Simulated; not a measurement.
## CrPdO2: parallel and opposed starts

Does CrPdO2 prefer parallel or opposed moments?

Method: PBE with U = 3.5 eV on Cr d; plane-wave spin-polarised DFT, collinear, PAW, self-consistent single point; PAW set soft_1.

The experiments to compare with:

For PdCrO2, delafossite (NaCl-flux-grown single crystal, zero field, 2 K), “Magnetic structure of the conductive triangular-lattice antiferromagnet PdCrO2” (2014, arxiv:1403.2804) gives, by single-crystal neutron diffraction, magnetic refinement: moment (ordered moment per Cr, 120-degree structure models (3) and (4)) 2.2 μB [model-dependent refined moment; no uncertainty given; coplanar and non-coplanar models …].

Most raw output is cut from this account.

In doubt: couplings from runs with rigid moments are approximate, which bears on exchange couplings and what follows from them.

**1. Starting point**

It takes space group R-3m (No. 166, trigonal). The conventional cell has a = 2.944 Å, b = 2.944 Å, c = 18.058 Å, α = 90.00°, β = 90.00°, γ = 120.00°. Cr has 6 O at 1.97 Å nearest. Nearest to Pd lie 2 O at 2.01 Å. Nearest to O lie 3 Cr at 1.97 Å and 1 Pd at 2.01 Å. Farther neighbours and most contacts between anions are not listed.

**2. Order 1, typed as ferro +**

The density is converged from the given moments; the state reached depends on that start.

All moments start parallel, the simplest order.

Input file input.yaml:

```yaml
crystal:
  lattice:
    - [1.4720562901, 0.8498920953, 6.0193976397]
    - [-1.4720562901, 0.8498920953, 6.0193976397]
    - [0.0, -1.6997841907, 6.0193976397]
  atoms:
    - { symbol: Cr, position: [0.5, 0.5, 0.5], spin: 3.0 }
    - { symbol: Pd, position: [0.0, 0.0, 0.0] }
    - { symbol: O, position: [0.88867409, 0.88867409, 0.88867409] }
    - { symbol: O, position: [0.11132591, 0.11132591, 0.11132591] }
magnetization:
  spin_polarized: true
kpoints:
  mp_grid: { grid: [10, 10, 10] }
hamiltonian:
  xc: pbe
  hubbard:
    sites: [{ species: Cr, l: d, u_eff: 3.5 }]
    projectors: ortho-atomic
  pseudopotentials: { kind: paw, paw: { folder: soft_1 } }
scf:
  occupations: { method: fermi_dirac, width: 0.05 }
checkpoint:
  write: ground.run
  compress: false
  write_wavefunctions: false
  write_every: 100000
```

Started as:

```sh
$ dft run input.yaml --threads 4 --pin off --max-ram 8192MiB --backend cpu --events-out ev --progress --plain --runs-dir out
```

Run time: 6.6 s. Hardware: 4 threads of Arm Neoverse V1, shared host; peak memory 0.53 GiB.

Site moment by atom:

```csv
atom,site moment (μB)
Cr1,2.45
Pd2,-0.06
O3,-0.03
O4,-0.03
```

The run ends ferromagnetic, with moments up to 2.45 μB.

**3. Order 2, typed as antiferro q=(0,1/2,1/2) +−**

Wavevectors q are in fractions of the reciprocal vectors of the first cell as typed.

Now an order with opposed moments, at the same cutoff and smearing.

The shells start from the occupation matrices of the lowest run so far, in the hope that the orders share one orbital state.

The cell is doubled to 8 atoms to hold this order.

Input file input.yaml:

```yaml
crystal:
  lattice:
    - [1.4720562901, 0.8498920953, 6.0193976397]
    - [-2.9441125802, 1.6997841906, 12.0387952794]
    - [-1.4720562901, -0.8498920954, 12.0387952794]
  atoms:
    - { symbol: Cr, position: [0.5, 0.0, 0.5], spin: 3.0 }
    - { symbol: Cr, position: [0.5, 0.5, 0.5], spin: -3.0 }
    - { symbol: Pd, position: [0.0, 0.0, 0.0] }
    - { symbol: Pd, position: [0.0, 0.5, 0.0] }
    - { symbol: O, position: [0.88867409, 0.0, 0.88867409] }
    - { symbol: O, position: [0.88867409, 0.5, 0.88867409] }
    - { symbol: O, position: [0.11132591, 0.0, 0.11132591] }
    - { symbol: O, position: [0.11132591, 0.5, 0.11132591] }
magnetization:
  spin_polarized: true
kpoints:
  mp_grid: { grid: [10, 5, 10] }
hamiltonian:
  xc: pbe
  hubbard:
    occupation_matrices:
      a0_more:
        matrix:
          - [0.981, 0.0, 0.0, 0.0, 0.0]
          - [0.0, 0.5767, 0.0, 0.0, -0.2992]
          - [0.0, 0.0, 0.5767, -0.2992, 0.0]
          - [0.0, 0.0, -0.2992, 0.7594, 0.0]
          - [0.0, -0.2992, 0.0, 0.0, 0.7594]
      a0_less:
        matrix:
          - [0.0785, 0.0, 0.0, 0.0, 0.0]
          - [0.0, 0.1859, 0.0, 0.0, 0.0778]
          - [0.0, 0.0, 0.1859, 0.0778, 0.0]
          - [0.0, 0.0, 0.0778, 0.1495, 0.0]
          - [0.0, 0.0778, 0.0, 0.0, 0.1495]
    sites:
      - { site: 0, l: d, u_eff: 3.5, starting_ns: [{ spin: up, occupation_matrix: a0_more }, { spin: down, occupation_matrix: a0_less }] }
      - { site: 1, l: d, u_eff: 3.5, starting_ns: [{ spin: up, occupation_matrix: a0_less }, { spin: down, occupation_matrix: a0_more }] }
    projectors: ortho-atomic
  pseudopotentials: { kind: paw, paw: { folder: soft_1 } }
scf:
  occupations: { method: fermi_dirac, width: 0.05 }
  lower_state_search: "off"
checkpoint:
  write: ground.run
  compress: false
  write_wavefunctions: false
  write_every: 100000
```

It took 19 s on 4 threads; peak memory 1.3 GiB.

Site moment by atom:

```csv
atom,site moment (μB)
Cr1,2.41
Cr2,-2.41
Pd3,0.00
Pd4,0.00
O5,0.01
O6,-0.01
O7,0.01
O8,-0.01
```

The run ends antiferromagnetic, with moments up to 2.41 μB.

**4. Run 3 (antiferro q=(0,0,1/2) +−)**

The shells start from the occupation matrices of the lowest run so far, in the hope that the orders share one orbital state.

The cell is doubled to 8 atoms to hold this order.

This run holds the same structure in another cell (b 12.510 → 6.255 Å, c 12.158 → 12.510 Å, α 13.6 → 27.2°, β 23.8 → 27.2°).

Input file input.yaml:

```yaml
crystal:
  lattice:
    - [1.4720562901, 0.8498920953, 6.0193976397]
    - [-1.4720562901, 0.8498920953, 6.0193976397]
    - [0.0, -3.3995683814, 12.0387952794]
  atoms:
    - { symbol: Cr, position: [0.5, 0.5, 0.25], spin: 3.0 }
    - { symbol: Cr, position: [0.5, 0.5, 0.75], spin: -3.0 }
    - { symbol: Pd, position: [0.0, 0.0, 0.0] }
    - { symbol: Pd, position: [0.0, 0.0, 0.5] }
    - { symbol: O, position: [0.88867409, 0.88867409, 0.444337045] }
    - { symbol: O, position: [0.88867409, 0.88867409, 0.944337045] }
    - { symbol: O, position: [0.11132591, 0.11132591, 0.055662955] }
    - { symbol: O, position: [0.11132591, 0.11132591, 0.555662955] }
magnetization:
  spin_polarized: true
kpoints:
  mp_grid: { grid: [10, 10, 5] }
hamiltonian:
  xc: pbe
  hubbard:
    occupation_matrices:
      a0_more:
        matrix:
          - [0.9788, 0.003, 0.0017, 0.002, 0.0034]
          - [0.003, 0.5781, 0.0009, 0.0025, -0.3015]
          - [0.0017, 0.0009, 0.5771, -0.3044, 0.0025]
          - [0.002, 0.0025, -0.3044, 0.7469, 0.0053]
          - [0.0034, -0.3015, 0.0025, 0.0053, 0.7529]
      a0_less:
        matrix:
          - [0.0819, -0.0002, -0.0001, 0.0011, 0.0019]
          - [-0.0002, 0.1918, -0.0022, -0.0012, 0.0803]
          - [-0.0001, -0.0022, 0.1944, 0.0818, -0.0012]
          - [0.0011, -0.0012, 0.0818, 0.1492, -0.0003]
          - [0.0019, 0.0803, -0.0012, -0.0003, 0.1488]
    sites:
      - { site: 0, l: d, u_eff: 3.5, starting_ns: [{ spin: up, occupation_matrix: a0_more }, { spin: down, occupation_matrix: a0_less }] }
      - { site: 1, l: d, u_eff: 3.5, starting_ns: [{ spin: up, occupation_matrix: a0_less }, { spin: down, occupation_matrix: a0_more }] }
    projectors: ortho-atomic
  pseudopotentials: { kind: paw, paw: { folder: soft_1 } }
scf:
  occupations: { method: fermi_dirac, width: 0.05 }
  lower_state_search: "off"
checkpoint:
  write: ground.run
  compress: false
  write_wavefunctions: false
  write_every: 100000
```

Run time: 28 s. Hardware: 4 threads; peak memory 1.9 GiB.

Site moment by atom:

```csv
atom,site moment (μB)
Cr1,2.41
Cr2,-2.41
Pd3,0.00
Pd4,0.00
O5,-0.01
O6,0.01
O7,-0.01
O8,0.01
```

The run ends antiferromagnetic, with moments up to 2.41 μB, 0.485 meV an atom below the first run in free energy.

**5. Order 4, typed as antiferro q=(1/2,1/2,1/2) +−**

The shells start from the occupation matrices of the lowest run so far, in the hope that the orders share one orbital state.

This order needs a doubled cell of 8 atoms.

This run holds the same structure in another cell (a 6.255 → 12.510 Å, b 6.255 → 12.158 Å, c 12.510 → 12.158 Å, α 27.2 → 13.9°, β 27.2 → 13.6°, γ 27.2 → 13.6°).

Input file input.yaml:

```yaml
crystal:
  lattice:
    - [2.9441125802, 1.6997841906, 12.0387952794]
    - [0.0, 1.6997841906, 12.0387952794]
    - [1.4720562901, -0.8498920954, 12.0387952794]
  atoms:
    - { symbol: Cr, position: [0.75, 0.5, 0.5], spin: 3.0 }
    - { symbol: Cr, position: [0.25, 0.5, 0.5], spin: -3.0 }
    - { symbol: Pd, position: [0.0, 0.0, 0.0] }
    - { symbol: Pd, position: [0.5, 0.0, 0.0] }
    - { symbol: O, position: [0.555662955, 0.88867409, 0.88867409] }
    - { symbol: O, position: [0.055662955, 0.88867409, 0.88867409] }
    - { symbol: O, position: [0.944337045, 0.11132591, 0.11132591] }
    - { symbol: O, position: [0.444337045, 0.11132591, 0.11132591] }
magnetization:
  spin_polarized: true
kpoints:
  mp_grid: { grid: [5, 10, 10] }
hamiltonian:
  xc: pbe
  hubbard:
    occupation_matrices:
      a0_more:
        matrix:
          - [0.9788, 0.0, -0.0039, -0.0039, 0.0]
          - [0.0, 0.5748, 0.0, 0.0, -0.3059]
          - [-0.0039, 0.0, 0.578, -0.2996, 0.0]
          - [-0.0039, 0.0, -0.2996, 0.7563, 0.0]
          - [0.0, -0.3059, 0.0, 0.0, 0.7444]
      a0_less:
        matrix:
          - [0.0821, 0.0, 0.0003, -0.0022, 0.0]
          - [0.0, 0.1959, 0.0, 0.0, 0.0828]
          - [0.0003, 0.0, 0.1905, 0.0796, 0.0]
          - [-0.0022, 0.0, 0.0796, 0.1494, 0.0]
          - [0.0, 0.0828, 0.0, 0.0, 0.15]
    sites:
      - { site: 0, l: d, u_eff: 3.5, starting_ns: [{ spin: up, occupation_matrix: a0_more }, { spin: down, occupation_matrix: a0_less }] }
      - { site: 1, l: d, u_eff: 3.5, starting_ns: [{ spin: up, occupation_matrix: a0_less }, { spin: down, occupation_matrix: a0_more }] }
    projectors: ortho-atomic
  pseudopotentials: { kind: paw, paw: { folder: soft_1 } }
scf:
  occupations: { method: fermi_dirac, width: 0.05 }
  lower_state_search: "off"
checkpoint:
  write: ground.run
  compress: false
  write_wavefunctions: false
  write_every: 100000
```

Elapsed: 17 s, on 4 threads; peak memory 1.2 GiB; 66 s of CPU time.

The run ends antiferromagnetic, with moments up to 2.44 μB, 0.588 meV an atom above the first run in free energy.

**6. Order 5, typed as antiferro q=(0,1/2,1/2) +−**

An open shell under U can end in several orbital states, so this order is run again from the occupation matrices of the lowest run so far.

input.yaml, the sections that differ from step 5:

```yaml
crystal:
  lattice:
    - [1.4720562901, 0.8498920953, 6.0193976397]
    - [-2.9441125802, 1.6997841906, 12.0387952794]
    - [-1.4720562901, -0.8498920954, 12.0387952794]
  atoms:
    - { symbol: Cr, position: [0.5, 0.0, 0.5], spin: 3.0 }
    - { symbol: Cr, position: [0.5, 0.5, 0.5], spin: -3.0 }
    - { symbol: Pd, position: [0.0, 0.0, 0.0] }
    - { symbol: Pd, position: [0.0, 0.5, 0.0] }
    - { symbol: O, position: [0.88867409, 0.0, 0.88867409] }
    - { symbol: O, position: [0.88867409, 0.5, 0.88867409] }
    - { symbol: O, position: [0.11132591, 0.0, 0.11132591] }
    - { symbol: O, position: [0.11132591, 0.5, 0.11132591] }
kpoints:
  mp_grid: { grid: [10, 5, 10] }
# magnetization, hamiltonian, scf, checkpoint: as in step 5
```

It took 29 s on 4 threads; peak memory 1.9 GiB.

The run ends antiferromagnetic, with moments up to 2.41 μB.

It ends on the same state as the earlier run of this order.

**7. Start 6: ferro +**

The same order again, its shells started from the orbital state of the lowest run.

Input file input.yaml:

```yaml
crystal:
  lattice:
    - [1.4720562901, 0.8498920953, 6.0193976397]
    - [-1.4720562901, 0.8498920953, 6.0193976397]
    - [0.0, -1.6997841907, 6.0193976397]
  atoms:
    - { symbol: Cr, position: [0.5, 0.5, 0.5], spin: 3.0 }
    - { symbol: Pd, position: [0.0, 0.0, 0.0] }
    - { symbol: O, position: [0.88867409, 0.88867409, 0.88867409] }
    - { symbol: O, position: [0.11132591, 0.11132591, 0.11132591] }
magnetization:
  spin_polarized: true
kpoints:
  mp_grid: { grid: [10, 10, 10] }
hamiltonian:
  xc: pbe
  hubbard:
    occupation_matrices:
      a0_more:
        matrix:
          - [0.9788, 0.0, -0.0039, -0.0039, 0.0]
          - [0.0, 0.5748, 0.0, 0.0, -0.3059]
          - [-0.0039, 0.0, 0.578, -0.2996, 0.0]
          - [-0.0039, 0.0, -0.2996, 0.7563, 0.0]
          - [0.0, -0.3059, 0.0, 0.0, 0.7444]
      a0_less:
        matrix:
          - [0.0821, 0.0, 0.0003, -0.0022, 0.0]
          - [0.0, 0.1959, 0.0, 0.0, 0.0828]
          - [0.0003, 0.0, 0.1905, 0.0796, 0.0]
          - [-0.0022, 0.0, 0.0796, 0.1494, 0.0]
          - [0.0, 0.0828, 0.0, 0.0, 0.15]
    sites:
      - { site: 0, l: d, u_eff: 3.5, starting_ns: [{ spin: up, occupation_matrix: a0_more }, { spin: down, occupation_matrix: a0_less }] }
    projectors: ortho-atomic
  pseudopotentials: { kind: paw, paw: { folder: soft_1 } }
scf:
  occupations: { method: fermi_dirac, width: 0.05 }
  lower_state_search: "off"
checkpoint:
  write: ground.run
  compress: false
  write_wavefunctions: false
  write_every: 100000
```

Elapsed: 17 s, on 4 threads; peak memory 0.81 GiB; 67 s of CPU time.

The run ends ferromagnetic, with moments up to 2.45 μB.

It ends on the same state as the earlier run of this order.

**8. Energies of the orders**

Lowest of the starts tried; no proof of the ground state. Ranking, by row:

```csv
typed order,final state,order kept,energy over the lowest (meV an atom),energy (meV a magnetic atom),largest moment (μB),net moment (μB a cell),atoms
"antiferro q=(0,0,1/2) +-",antiferromagnetic,yes,0,0,2.411,0,8
"antiferro q=(0,1/2,1/2) +-",antiferromagnetic,yes,0.462,1.849,2.414,0,8
ferro +,ferromagnetic,yes,0.485,1.938,2.446,2.866,4
"antiferro q=(1/2,1/2,1/2) +-",antiferromagnetic,yes,1.072,4.288,2.442,0,8
```

**9. Do the couplings give these energies?**

Couplings from a run on the lowest state (rigid moments), the nearest shells, then any above a tenth of the largest J:

```csv
pair,distance (Å),mean J (meV),range within the shell (meV)
Cr–Cr,2.94,0.123,0.31
Cr–Cr,5.10,-0.0115,0.023
Cr–Cr,5.89,-0.0849,0
Cr–Cr,6.25,0.125,0
Cr–Cr,6.91,-0.113,0.022
Cr–Cr,7.51,0.0249,0.0067
Cr–Cr,7.79,0.0231,0.0087
Cr–Cr,8.59,-0.0194,0
```

With E = −Σ J e·e over ordered pairs, summed pair by pair out to 11.78 Å, the orders cost (meV a magnetic atom):

```csv
typed order,self-consistent,from the couplings
"antiferro q=(0,0,1/2) +-",0.0,0.0
"antiferro q=(0,1/2,1/2) +-",1.8,3.1
ferro +,1.9,0.1
"antiferro q=(1/2,1/2,1/2) +-",4.3,0.7
```

**10. Summary of results**

* lowest state found: antiferromagnetic (typed antiferro q=(0,0,1/2) +−)
* largest site moment in that state: 2.41 μB
* net moment a cell in that state: 0 μB
* next state: antiferromagnetic, 1.85 meV a magnetic atom higher

What this shows: Of the runs that finished, the antiferromagnetic state from the start «antiferro q=(0,0,1/2) +−» lies lowest, with moments up to 2.41 μB, 1.8 meV a magnetic atom below the next, another antiferromagnetic state. The two lowest states lie so close that the mesh, the functional or spin–orbit coupling could swap them. The moments on Cr change by no more than 2 % between the orders, so they keep their size. A coupling run on the lowest state with moments reads a negative rotation (-1.7 meV a cell at q = (0.00, 0.00, 0.00) of its cell, a point of a coarse mesh), so another order, collinear or not, may lie lower; for orders in the ranking the self-consistent energies outweigh this reading. The couplings rank the orders otherwise than the self-consistent runs; why was not tested.

Caveats: Only free energies at a smearing of 0.05 eV are compared; with states at the Fermi level the differences shift at zero width. Only 4 distinct collinear end states were compared; further patterns, canted and longer-period orders are not in the ranking. Computed site moments are spin alone, inside a sphere; measured ones hold the orbital part as well. The cell is a computed entry of a database, at its computed volume; whether it is the phase that this substance takes at low temperature was not checked, so the results belong to this structure alone. The program's own search for lower states was off in the run that this rests on. This state has no gap, for one spin at least. Whether the real crystal is a metal was not checked: correlation or a distortion that this level or cell lacks can open a gap in such compounds, and a U can create order in a metal.

Comparison with the measured values:

| quantity | measured | PBE with U = 3.5 eV on Cr d |
| --- | --- | --- |
| moment (Cr) (μB) | 2.2 | 2.41 (+9.6 %) |

Measured values from arxiv:1403.2804 (2014).

Verdict: The moment is off by +9.6 %. No cell relaxation is part of this session.

[Logs and program files are shortened in this print: banners, set-up blocks, solver, clock and traceback lines can be left out without a mark of their own.]

[Logs are printed without paths, hosts, clocks, repeated set-up lines and the standing remarks that a program may print on its own settings, such as how far it seeks lower states.]

[Hosts, paths, dates, database ids (printed as entryN), source tags and the programs' standing remarks are cut or masked in the printed files.]

[Where a cell is said to come from a database of computed structures, the database is the Materials Project.]
